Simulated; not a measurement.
# Second-order optical response of WSeS (model structure)

Aim: the second-order susceptibility of WSeS (model structure), which has no centre of inversion. The structure is a model built here, which may or may not match a known phase.

Program: an electronic-structure code. Level of theory: DFT, PBE, plane-wave PAW, default files, scalar-relativistic, independent-particle optical response without local fields. Results are calculated unless marked as measured.

### 1. Set-up

The cell holds 3 atoms: 1 W, 1 Se and 1 S. Its edges and angles: a = 3.295 Å, b = 3.295 Å, c = 30.277 Å, α = 90.0°, β = 90.0°, γ = 120.0°. The S of the upper face replaced by Se in a single layer of WS2. Vacuum lies along c. The height across the vacuum is the one that the program set for its solve, not the one typed.

### 2. Relaxation

The structure was built or cut out here, so it is relaxed before any spectrum is computed.

This step: DFT, PBE, plane-wave PAW, default files, scalar-relativistic, relaxation.

File input.yaml:

```yaml
crystal:
  lattice:
    - [3.29540323, 0.0, 0.0]
    - [-1.64770161, 2.85390291, 0.0]
    - [0.0, 0.0, 19.125]
  atoms:
    - { symbol: W, position: [0.0, 0.0, 0.5] }
    - { symbol: Se, position: [0.33333333, 0.66666667, 0.58466425] }
    - { symbol: S, position: [0.33333333, 0.66666667, 0.41533575] }
  periodic: [true, true, false]
kpoints:
  mp_grid: { grid: [8, 8, 1] }
scf:
  occupations: { method: fermi_dirac, width: 0.05 }
hamiltonian:
  xc: pbe
  pseudopotentials: { kind: paw }
output:
  forces: true
  stress: true
relax:
  f_tol: 0.02
  max_steps: 50
  cell: {}
```

Command:

```sh
$ dft run input.yaml --threads 4 --pin off --max-ram 8192MiB --backend cpu --events-out ev --progress --plain --runs-dir out
```

Numbers of over 12 decimals in the logs are rounded to 6 here.

The log of the run:

```text
[...]
F+E_penalty+E_count = -16758.01814405 eV   max|allowed force component| = 4.629e-3 eV/Å   (the final SCF, on the basis selected at the relaxed cell)
  cell:  # Å, volume = 277.2804 Å³
    - [3.251915, -2.848655706731938e-9, 0]
    - [-1.625957, 2.816241, 0]
    - [0, 0, 30.276815125]
  atoms:
    - { symbol: W, position: [-7.553371958908031e-17, -2.5431048731497536e-17, 0.313901] }
    - { symbol: Se, position: [0.333333, 0.666667, 0.370481] }
    - { symbol: S, position: [0.333333, 0.666667, 0.263124] }
[key lines of the parts left out:]
SCF converged after 7 iterations
Free energy (F): -16758.018144 eV
Fermi energy:    -4.541008 eV
P = ½ c Tr σ = 0.0284 N/m
```

Elapsed: 9.1 s, on 4 threads of Arm Neoverse V2, shared host; peak memory 0.55 GiB.

With the open boundary the program solves in a cell lengthened to 30.3 Å along the normal; volumes below are of that cell.

The steps of the relaxation:

```csv
step,energy less that of the first step (eV),largest force component (eV/Å),volume (Å³)
1,0.0000,2.4901,284.75
2,-0.0757,1.6489,275.51
3,-0.1256,0.0880,278.00
4,-0.1261,0.0452,277.47
5,-0.1262,0.0047,277.28
6*,-0.1259,0.0046,277.28
```

Relaxation steps marked * repeat the geometry before them on a plane-wave basis chosen anew for their cell, so energy and pressure can jump there.

Forces are held to the 6 operations that the run works with; a distortion that breaks them can't arise in this run.

```csv
cell as run,before,after,change
a (Å),3.295,3.252,-1.3 %
b (Å),3.295,3.252,-1.3 %
```

The atoms that moved most (Å, along periodic axes as changes of fractional coordinates times the final cell, across vacuum about the mean position):

```csv
atom,dx,dy,dz,length
W1,0.000,0.000,-0.059,0.059
Se2,0.000,0.000,0.035,0.035
S3,0.000,0.000,0.023,0.023
```

Final coordinates:

```
W Se S
1.0
     3.25191    0.00000    0.00000
    -1.62596    2.81624    0.00000
     0.00000    0.00000   30.27682
W Se S
1 1 1
Direct
  0.00000 0.00000 0.31390
  0.33333 0.66667 0.37048
  0.33333 0.66667 0.26312
```

The relaxation ends with a largest force component of 0.0046 eV/Å.

### 3. Ground state and bands

The self-consistent density comes first; it also tells whether there is a gap, which decides the occupations and the need for a Drude term.

This step: DFT, PBE, plane-wave PAW, default files, scalar-relativistic, ground state.

File input.yaml:

```yaml
crystal:
  lattice:
    - [3.2519147104, -2.8e-09, 0.0]
    - [-1.6259573527, 2.8162407515, 0.0]
    - [0.0, 0.0, 30.276815125]
  atoms:
    - { symbol: W, position: [0.0, 0.0, 0.3139014229] }
    - { symbol: Se, position: [0.3333333333, 0.6666666667, 0.3704813718] }
    - { symbol: S, position: [0.3333333333, 0.6666666667, 0.2631243946] }
  periodic: [true, true, false]
kpoints:
  mp_grid: { grid: [8, 8, 1] }
  band_path:
    path:
      - [0.0, 0.0, 0.0]
      - [0.5, 0.0, 0.0]
      - [0.33333333, 0.33333333, 0.0]
      - [0.0, 0.0, 0.0]
    npoints: 20
scf:
  occupations: { method: fermi_dirac, width: 0.05 }
  n_extra_bands: 7
hamiltonian:
  xc: pbe
  pseudopotentials: { kind: paw }
output:
  forces: true
  stress: true
  populations: true
  write_bands: true
  write_density: true
  write_potential: true
  elf: true
  volumetric_format: npy
```

The log of the run:

```text
[...]
Crystal: 3 atoms, lattice volume = 277.280 Å³
Basis set: ecut = 420 eV, 5525 PW (Γ), exchange–correlation on 48×48×432 points (8 copies of the dense FFT grid, shifted against one another)
Bands: 25, of which v1, the nominal top of the filled ones, is band 18 counted from 1 (17 counted from 0)
[...]
k-points: 10 of 64 (time reversal used)
[...]
SCF 1 converged in 9 iterations: F = -16758.018144 eV  dr2 = 7.32e-8
[...]
SCF converged after 9 iterations
Free energy (F): -16758.018144 eV
[...]
Fermi energy:    -4.541136 eV
[...]
```

The job ended after 6 s (4 threads; peak memory 0.67 GiB; 23 s of CPU time).

This step gave:

```
free energy                  : -16758.0181 eV
Fermi energy                 : -4.541 eV
gap by band count            : 1.992 eV
electrons                    : 36
symmetry operations          : 6
gap on the k-mesh            : 1.992 eV
gap on the path              : 1.699 eV
least direct gap on the path : 1.699 eV
```

There is a gap, 1.70 eV on the path.

### 4. Spectrum

The spectrum is a sum over vertical transitions between filled and empty bands at the fixed density, so many empty bands are needed.

This step: DFT, PBE, plane-wave PAW, default files, scalar-relativistic, independent-particle optical response without local fields.

input.yaml, the sections that differ from step 3:

```yaml
kpoints:
  mp_grid: { grid: [8, 8, 1] }
scf:
  occupations: { method: fixed }
output:
  optics:
    e_range: [0, 15]
    de: 0.05
    sigma: 0.1
    nscf_kmesh: { grid: [21, 21, 1] }
    bands: { spectra_wanted_up_to: 15 }
# crystal, hamiltonian: as in step 3
```

The log of the run:

```text
[...]
Crystal: 3 atoms, lattice volume = 277.280 Å³
Basis set: ecut = 420 eV, 5525 PW (Γ)
Bands: 22, of which v1, the nominal top of the filled ones, is band 18 counted from 1 (17 counted from 0)
Symmetry: 6 space group operations
[...]
k-points: 10 of 64 (time reversal used)
[...]
SCF iter   1: F=—  HF=-16758.017707 eV  |F-HF|=—  |Δ(HF+E_count)|=         —  Δρ=2.66e-3  dr2=1.08e-1  ethr=1.77e-3  ⟨swp⟩=7.2  Hψ=1178  notcnv=0  defer=18
[...]
SCF iter  13: F=-16758.018134 eV  HF=-16758.018134 eV  |F-HF|=1.82e-11  |Δ(HF+E_count)|=  1.46e-11  Δρ=1.37e-8  dr2=2.09e-12  ethr=1.00e-12  ⟨swp⟩=10.8  Hψ=1134  notcnv=0
SCF 1 converged in 13 iterations: F = -16758.018134 eV  dr2 = 2.09e-12
[...]
NSCF: frozen V_eff on 48 k-points
[...]
output.optics: what the bands over the 69 summed would add to eps1, eps2 and the energy-loss function is held between a lower and an upper bound (7 Lanczos steps). eps1, eps2 and their loss function (loss_summed_bands) are given on every row as the summed bands alone make them. Along an axis, on a row where the two bounds hold the loss function to about 1 % of the greater of itself and 0.5 % of |1/eps|, its cell (loss_completed) is given, with the completed eps1 and eps2 that it is formed of (a cell that is left empty reads nan in the table and null in the record). The two bounds hold it so along every axis on all 301 rows up to 15.000 eV. [rest of the remark cut]
SCF converged after 13 iterations
Free energy (F): -16758.018134 eV
[...]
Internal energy: -16758.018134 eV  (E = F + TS)
E sigma→0 (E₀):  -16758.018134 eV
Fermi energy:    -5.484739 eV
[...]
--- Band table (eV; the first three rows and the last of 10) ---
  k-point 0: bands = [... 14 lower, -7.6277, -6.6934, -6.6934, -5.4847, -2.5195, -2.5195, -2.2852, -2.2852]
  k-point 1: bands = [... 14 lower, -7.9463, -6.9840, -6.7424, -5.6142, -3.0020, -2.6923, -2.5683, -2.0863]
  k-point 2: bands = [... 14 lower, -8.0114, -7.1244, -7.0329, -6.2149, -3.3639, -2.9354, -2.3659, -1.4119]
  k-point 9: bands = [... 14 lower, -8.9977, -8.7019, -7.6465, -5.5757, -3.4925, -2.2274, -1.8307, -0.4665]
```

Run time: 64 s. Hardware: 4 threads; peak memory 1.4 GiB; 4.1 min of CPU time.

In the SCF lines HF is the Harris–Foulkes energy and dr2 the Hartree energy of the density residual, in eV; the loop may stop once dr2 is under the threshold and the program's other checks hold. Hψ counts applications of the Hamiltonian.

Numbers from this step:

```
static polarisability along x                         : 7.146 Å
onset (0.5 % absorbance, or the direct gap if higher) : 1.699 eV
strongest absorbance peak                             : 4.020 eV
peak absorbance                                       : 20.63 %
least direct gap on the mesh                          : 1.699 eV
bands summed                                          : 69
spectra valid up to                                   : 21.88 eV
program's estimate of the k-sum error in Im epsilon   : 0.07 %
electrons in the f-sum                                : 22.38
```

The absorbance of the free sheet, E ∥ x or y has structure finer than the step of the table below, so its rows give means over 0.25 eV, whole bins alone (the curve runs from 0 to 15 eV). Peaks (eV: height): 3.050: 20.3, 4.000: 20.6, 5.350: 17.9, 6.400: 18.9, 7.050: 18.1, 8.200: 11.2, 10.900: 14.9.

The absorbance of the free sheet, E ∥ x or y by photon energy; means over each step:

```csv
photon energy (eV),"absorbance of the free sheet, E ∥ x or y (%)"
1.25,0
1.50,0.123
1.75,2.98
2.00,4.30
2.25,4.59
2.50,12.7
2.75,16.3
3.00,18.1
3.25,16.4
3.50,15.3
3.75,14.4
4.00,19.7
4.25,17.8
4.50,17.0
4.75,13.9
5.00,13.0
5.25,16.9
5.50,16.3
5.75,15.9
6.00,15.0
6.25,15.6
6.50,17.1
6.75,14.0
7.00,16.5
7.25,10.4
7.50,8.33
7.75,9.86
8.00,10.4
8.25,10.9
8.50,8.79
8.75,8.63
9.00,9.82
9.25,11.4
9.50,11.5
9.75,11.9
10.00,12.2
10.25,12.4
10.50,13.1
10.75,14.4
11.00,14.1
11.25,12.4
11.50,11.5
11.75,11.4
12.00,10.2
12.25,10.2
12.50,11.1
12.75,10.6
13.00,9.60
13.25,8.12
13.50,8.04
13.75,7.22
14.00,7.75
14.25,8.49
14.50,7.27
14.75,6.55
```

### 5. Second-order susceptibility

Perturbation theory gives the static χ(2) as a third derivative of the energy, with local fields and without empty bands; it vanishes with a centre of inversion.

This step: DFT, PBE, plane-wave PAW, default files, scalar-relativistic, static second-order response by perturbation theory.

Changes to input.yaml since step 4:

```diff
@@ -17,8 +17,3 @@
   pseudopotentials: { kind: paw }
-output:
-  optics:
-    e_range: [0, 15]
-    de: 0.05
-    sigma: 0.1
-    nscf_kmesh: { grid: [21, 21, 1] }
-    bands: { spectra_wanted_up_to: 15 }
+dielectric:
+  raman: true
```

The log of the run:

```text
[...]
Crystal: 3 atoms, lattice volume = 277.280 Å³
Basis set: ecut = 420 eV, 5525 PW (Γ), exchange–correlation on 48×48×432 points (8 copies of the dense FFT grid, shifted against one another)
Bands: 22, of which v1, the nominal top of the filled ones, is band 18 counted from 1 (17 counted from 0)
[...]
k-points: 21 of 64 (irreducible under 2 space group operations, time reversal used)
[...]
SCF 1 converged in 11 iterations: F = -16758.018144 eV  dr2 = 5.07e-11
[...]
DFPT response loops at Γ: preconditioner auto → none (the input reference at scf.mixing.eps_inf says where Resta's filter doesn't serve); β = 0.50; Broyden in place of MSR1
[...]
Bands: 19, of which v1, the nominal top of the filled ones, is band 18 counted from 1 (17 counted from 0)
k-points: 171
[...]
SCF 1 converged in 8 iterations: F = -16758.008819 eV  dr2 = 2.59e-11
[...]
SCF converged after 11 iterations
Free energy (F): -16758.018144 eV
[...]
Fermi energy:    -5.484923 eV
[...]
ε∞ (high-frequency dielectric tensor):
[...]
α∞ (the layer's polarisability for a field applied outside it; Å, Gaussian; ε∞ is over the cell's 30.277 Å):
[...]
solved inside a basis spanned on kpoints, on 18×18×2 k-points transformed towards the longest dipole: ε∞ is read to err by 1.1e-2, Z* by 1.7e-2 e (field_mesh: kpoints solves on kpoints); Z* is corrected for what the basis lacks
[...]
```

It took 9.6 min on 4 threads; peak memory 2.8 GiB.

Read-outs, printed or worked out from the files:

- largest chi(2) component at low energy: 17.30 nm pm/V

Static second-order susceptibility; symmetry ties some of these components together, cell value times cell height. Chi2, by row:

```csv
component,χ(2) (nm·pm/V)
xxy,17.3
xxz,-1.41
yyy,-17.3
yyz,-1.41
zzz,-0.09
```

### 6. Results

```
gap on the path                                                      : 1.70 eV
least direct gap on the path                                         : 1.70 eV
static polarisability along x                                        : 7.15 Å
onset (0.5 % absorbance, or the direct gap if higher)                : 1.70 eV
strongest absorbance peak                                            : 4.02 eV
peak absorbance                                                      : 20.6 %
largest chi(2) component at low energy (second-order susceptibility) : 17.3 nm pm/V
```

What this shows: The largest component at low energy is 17.3 nm pm/V. In the base spectrum excitons and phonon-assisted transitions are missing, and so are local fields; PBE gaps are as a rule too small, which pulls the onset down and the polarisability up. In the base run ε includes the program's bounded estimate of what the bands above those summed add. Spin-orbit coupling is left out although heavy atoms are present. In the base run the cell is 30.3 Å high, and the in-plane polarisability is (ε − 1) times that height over 4π; a run in another cell uses its own height.

[Logs are printed without paths, hosts, clocks, repeated set-up lines and the standing remarks that a program may print on its own settings, such as how far it seeks lower states.]

[Hosts, paths, dates, database ids (printed as entryN), source tags and the programs' standing remarks are cut or masked in the printed files.]
